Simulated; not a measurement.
# Charge state 0 of Fe_B in BP (F-43m), part 2 of 2

Wanted: the geometry of Fe_B at charge 0 in BP (F-43m), and the states that it brings. We take a cell of 54 host atoms with 1 B taken out and 1 Fe put in.

Plane-wave PAW DFT, r2SCAN; relaxation and single points of a defect supercell.

So far: Set-up; Relaxing the atoms, r2SCAN.

**3. Single point on the relaxed structure**

Level of this step: plane-wave PAW DFT, r2SCAN; single point of a neutral defect supercell on the structure relaxed with r2SCAN; PAW set soft_1.

This run also reports how far each state near the gap is spread, and the spin density at the nuclei.

File q0_M3.point/input.yaml:

```yaml
crystal:
  checkpoint: "../q0_M3.relax.run"
  host: checkpoint
basis:
  ecutwfc: 500
  xc_grid: 2
hamiltonian:
  xc: r2scan
  pseudopotentials: { kind: paw, paw: { folder: soft_1 } }
kpoints:
  mp_grid: { grid: [2, 2, 2], shift: [0.5, 0.5, 0.5] }
magnetization:
  spin_polarized: true
  initial_magnetization: 3
  spin_locking: { lock_magnetization: hard }
scf:
  occupations: { method: fixed }
  max_iter: 100
output:
  forces: true
  eigenvalues: true
  charged_corrections:
    epsilon: 9.31
    static_epsilon: 9.42
    defect_position: [0.666667, 0.333333, 0.666667]
  eigenstates: { localisation: true }
  populations: true
  efg: {}
checkpoint:
  read: "../q0_M3.relax.run"
  write: "../q0_M3.point.run"
  compress: false
  write_wavefunctions: false
  write_every: 100000
```

Run with:

```bash
$ dft run input.yaml --threads 4 --pin off --max-ram 7536MiB --backend cpu --events-out ev --progress --plain --runs-dir out
```

Numbers of over 12 decimals in the logs are rounded to 6 here.

Log:

```text
[...]
crystal.checkpoint: the structure is that of <dir>, a `relax` run, at its step 7: its result, under r2scan at a charge of 0 e; 54 atoms read, 1 with a starting moment; crystal.structure_sha256 for this input is
[...]
Crystal: 54 atoms, lattice volume = 630.129 Å³
Basis set: ecut = 500 eV, 16049 PW (Γ), exchange–correlation on 144×144×144 points (8 copies of the dense FFT grid, shifted against one another)
Bands: 170, of which v1, the nominal top of the filled ones, is band 115 counted from 1 (114 counted from 0)
Symmetry: 1 space group operations
[...]
k-points: 4 of 8 (time reversal used)
[...]
Stability of the state it starts from, as read at its close in the collinear treatment: not read, because the mixer in use, unlike msr1, does not test its closes by its own steps (another_mixer); its run was given moments
Starting moments: Σ|m| = 3 μB on 1 of 54 sites; this step starts from the density that it was given
[...]
SCF iter   1: F=—  HF=-29076.169448 eV  |F-HF|=—  |Δ(HF+E_count)|=         —  Δρ=3.07e-6 (↑2.00e-6 ↓3.07e-6)  dr2=4.73e-8  dr2_τ=4.49e-10  dr2_m=1.74e-9  M=3.000 μB ∫|m|=3.323 μB  β_m=1.20  ethr=9.39e-11  ⟨swp⟩=3.1  Hψ=3224  notcnv=0
[...]
SCF iter   2: F=-29076.169449 eV  HF=-29076.169449 eV  |F-HF|=5.45e-8  |Δ(HF+E_count)|=   2.71e-8  Δρ=2.84e-6 (↑1.83e-6 ↓2.84e-6)  dr2=3.99e-8  dr2_τ=3.73e-10  dr2_m=1.55e-9  M=3.000 μB ∫|m|=3.323 μB  ethr=2.07e-11  ⟨swp⟩=3.4  Hψ=3227  notcnv=0
SCF 1 converged in 2 iterations: F = -29076.169449 eV  dr2 = 3.99e-8
[...]
this state was not tested for a lower state beside it, because the mixer in use, unlike msr1, does not test its closes by its own steps (another_mixer; see scf.mixing.algorithm and scf.lower_state_search)
SCF converged after 2 iterations
Magnetization: 3.0000 μB (116.0000 up, 113.0000 down)
Absolute magnetization: 3.3276 μB (∫|ρ↑−ρ↓|, with the PAW one-centre terms)
[...]
Per-site moments (μB) at R_I (Å): [(0.000483439, 0.809381), (-0.00263309, 0.807265), (-0.000207719, 0.809262), [... 51 left out ...]
Free energy (F): -29076.169449 eV
[...]
Internal energy: -29076.169449 eV  (E = F + TS)
E sigma→0 (E₀):  -29076.169449 eV
Fermi energy:    10.217260 (↑ 10.439969, ↓ 9.432969) eV
[...]
--- Forces (eV/Å), atoms counted from 1 ---
  atom   1  B     -0.00050244    -0.00022741     0.00058595
  atom   2  P     -0.00167444    -0.00487054     0.00239738
  [... 2 atoms left out ...]
  atom   5  B      0.00323349    -0.00179062    -0.00338871
  [... 16 atoms left out ...]
  atom  22  P     -0.01221985     0.00081406     0.01547677
  [... 1 atom left out ...]
  atom  24  P      0.00469402    -0.00124273     0.00404964
  atom  25  B      0.00474047     0.00216112    -0.00512037
  [... 2 atoms left out ...]
  atom  28  P     -0.00597482    -0.00024143     0.01321158
  [... 6 atoms left out ...]
  atom  35  B     -0.00360319     0.00462608    -0.00899560
  [... 1 atom left out ...]
  atom  37  B     -0.00414523     0.00201576    -0.00345356
  [... 2 atoms left out ...]
  atom  40  P     -0.01453930    -0.01370621     0.01180930
  [... 2 atoms left out ...]
  atom  43  B      0.00245904     0.00058076    -0.00491384
  [... 3 atoms left out ...]
  atom  47  Fe     0.01923216     0.00906405    -0.01855168
  [... 7 atoms left out ...]
  max |Σ_I F_I| component: 6.70e-3 eV/Å
--- PAW observables at the nuclei: V_zz in 10²¹ V/m², potentials from the cell's mean, atoms counted from 1 ---
  [... 8 lines on atoms farther from the defect left out ...]
  atom   5  B  V_zz =    +0.110869   η = 0.4429   by run symmetry: allowed
            electrostatic potential = -326.010675 V   contact ρ = 485.132599 e/Å³   contact ρ_s (e/Å³): all electrons +0.103673, valence +0.108109
  [... 32 lines on atoms farther from the defect left out ...]
  atom  22  P  V_zz =    -6.168167   η = 0.1088   by run symmetry: allowed
[...]
atom  24  P  V_zz =    -2.381600   η = 0.3654   by run symmetry: allowed
[...]
atom  25  B  V_zz =    +0.104151   η = 0.3606   by run symmetry: allowed
[...]
atom  28  P  V_zz =    -4.382835   η = 0.2282   by run symmetry: allowed
[...]
atom  35  B  V_zz =    +0.166105   η = 0.2267   by run symmetry: allowed
[...]
atom  37  B  V_zz =    -0.074452   η = 0.7144   by run symmetry: allowed
[...]
atom  40  P  V_zz =    -2.640527   η = 0.2806   by run symmetry: allowed
[...]
atom  43  B  V_zz =    -0.025360   η = 0.8443   by run symmetry: allowed
[...]
atom  47  Fe V_zz =   +12.032003   η = 0.3336   by run symmetry: allowed
[...]
--- Band table (eV; the first three rows and the last of 8) ---
[...]
[... further k-points left out ...]
--- Löwdin populations: 54 sites ---
  site symbol       q [e]    m [muB]
     0      B      3.6358     0.0012
     1      P      4.2829    -0.0012
  [... 2 atoms left out ...]
     4      B      3.6402     0.0293
  [... 16 atoms left out ...]
    21      P      4.6444     0.1890
  [... 1 atom left out ...]
    23      P      4.5384    -0.0101
    24      B      3.6464    -0.0012
  [... 2 atoms left out ...]
    27      P      4.5909     0.0844
  [... 6 atoms left out ...]
    34      B      3.6377     0.0198
  [... 1 atom left out ...]
    36      B      3.6520     0.0075
  [... 2 atoms left out ...]
    39      P      4.5389    -0.0074
  [... 2 atoms left out ...]
    42      B      3.6462     0.0410
  [... 3 atoms left out ...]
    46     Fe     15.3630     2.3827
  [... 7 atoms left out ...]
  spilling = 0.008642 (of n_electrons = 229.000000)
```

Run time: 1.7 min. Hardware: 4 threads of Arm Neoverse N1, shared host; peak memory 3.1 GiB.

States next to the filling edge at the first k-point, on the run's own zero (eigenstates.tsv). The participation number counts the atoms that a state is spread over, of 54; bands count from 0.

```csv
spin,band,energy (eV),occupation,participation,largest share on,share
down,107,8.207,1.00,40.2,Fe47,0.09
down,108,8.270,1.00,40.0,Fe47,0.09
down,109,8.438,1.00,31.9,Fe47,0.12
down,110,8.995,1.00,32.8,Fe47,0.12
down,111,9.074,1.00,43.7,Fe47,0.08
down,112,9.196,1.00,2.4,Fe47,0.65
down,113,9.995,0.00,2.2,Fe47,0.67
down,114,10.910,0.00,6.6,Fe47,0.36
down,115,11.327,0.00,13.8,Fe47,0.24
down,116,11.395,0.00,50.0,Fe47,0.03
down,117,11.427,0.00,28.0,Fe47,0.14
up,110,8.199,1.00,32.2,Fe47,0.12
up,111,8.212,1.00,44.4,Fe47,0.06
up,112,8.871,1.00,43.3,Fe47,0.04
up,113,8.887,1.00,43.5,Fe47,0.04
up,114,9.714,1.00,8.0,Fe47,0.27
up,115,10.440,1.00,9.2,Fe47,0.25
up,116,10.561,0.00,8.7,Fe47,0.26
up,117,11.344,0.00,52.0,P50,0.03
up,118,11.365,0.00,51.7,P16,0.03
up,119,11.375,0.00,51.3,P14,0.03
up,120,11.623,0.00,47.2,P46,0.03
```

Under r2SCAN at the first k-point of a 2×2×2 shifted mesh, the highest filled state is spin up, spread over 9 of 54 atoms, and the lowest empty one, 0.45 eV below it, is spin down, spread over 2 of 54 atoms.

Valence electrons by atom (Löwdin), nearest atoms first, with the excess over far atoms of the same element, which can also hold differences between inequivalent host sites (the log counts sites from 0):

```csv
atom,distance from the centre (Å),electrons,excess
Fe47,0.07,15.363,-
P24,2.09,4.538,0.251
P40,2.12,4.539,0.251
P28,2.15,4.591,0.303
P22,2.17,4.644,0.357
B25,3.21,3.646,0.012
B5,3.22,3.640,0.005
B43,3.22,3.646,0.011
```

The largest moments in the atoms' spheres: Fe47 2.13, P22 0.04, B43 0.02, B5 0.02, B53 0.02, B45 0.02 μB.

Isotropic hyperfine couplings from the contact spin densities (Fermi contact term with core polarisation, no dipolar part), the largest:

```csv
atom,isotope,distance from the centre (Å),contact spin density (e/Å³),A (MHz)
P34,31P,4.94,0.358,32.0
P20,31P,4.93,0.336,30.1
P4,31P,4.94,0.325,29.0
P16,31P,4.94,0.322,28.8
P32,31P,4.93,0.272,24.4
P40,31P,2.12,-0.233,-20.8
P2,31P,4.94,0.222,19.9
P24,31P,2.09,-0.220,-19.7
P22,31P,2.17,0.146,13.1
B43,11B,3.22,0.125,8.9
```

From the caveats of place-levels on the r2SCAN run of this state at a 2×2×2 shifted mesh, each cut to its opening words:

- charge 0 (3 μB): its moments are held at its close (magnetization.spin_locking), by a field of 0.223 eV a Bohr magneton, and its energy and levels are of the state that this [...]
- charge 0 (3 μB): filled levels lie above empty ones at the fixed electron count
- charge 0 (3 μB): flagged: stability check not made

**4. Summary of results**

* charge: 0
* total moment: 3.00 μB, locked in the input
* energy over the lowest state of this charge, uncorrected: 0.68 eV
* energy gained in the first finished relaxation of this state as set up: 2.95 eV, from the randomly displaced start
* largest displacement from the ideal sites: 0.21 Å
* neighbours of Fe47: P 2.12, P 2.13, P 2.14, P 2.14, B 3.17, B 3.20, B 3.20, B 3.21, B 3.21, B 3.23, B 3.23, B 3.25 Å
* move of Fe47 off its site: 0.07 Å
* highest filled state at the first k-point: spin up, spread over 9 of 54 atoms
* lowest empty state at the first k-point: 0.45 eV below it, spin down, spread over 2 of 54 atoms
* largest moment in an atom's sphere: 2.13 μB on Fe47
* largest contact hyperfine coupling: 32 MHz (31P, P34)

What this shows: At charge 0 the cell relaxes by 2.95 eV from its start (a figure that depends in part on that start) in its first finished relaxation; after the last one (r2SCAN) atoms stand up to 0.21 Å from the ideal sites; at the first k-point the highest filled state is spread over 9 of 54 atoms and the lowest empty one lies 0.45 eV below it. place-levels (r2SCAN) holds charge 0 at 1 μB (lowest), 3 μB (0.68 eV over the lowest) and 5 μB (1.03 eV over the lowest), and puts (+1/0) at 0.36 eV and (0/−1) at 1.29 eV above the valence top, with a gap of 1.41 eV. Another run of this charge, with another spin or start, lies 0.68 eV lower under r2SCAN at a 2×2×2 shifted mesh, so this is not the ground state. The energy fell by 2.953 eV from the randomly displaced start; against the sites as typed, P22 ends farthest off, by 0.21 Å, once the mean shift is taken out. Keep in mind: r2SCAN makes the gap too small and tends to spread out bound carriers.

[Logs are printed without paths, hosts, clocks, repeated set-up lines and the standing remarks that a program may print on its own settings, such as how far it seeks lower states.]

[Hosts, paths, dates, database ids (printed as entryN), source tags and the programs' standing remarks are cut or masked in the printed files.]

[A defect's name tells the site on which it was built; relaxed atoms can leave that site.]

[For some hosts the program warned that the k-mesh of the response run may be too coarse for force constants and the static dielectric constant; such warnings are not shown here.]
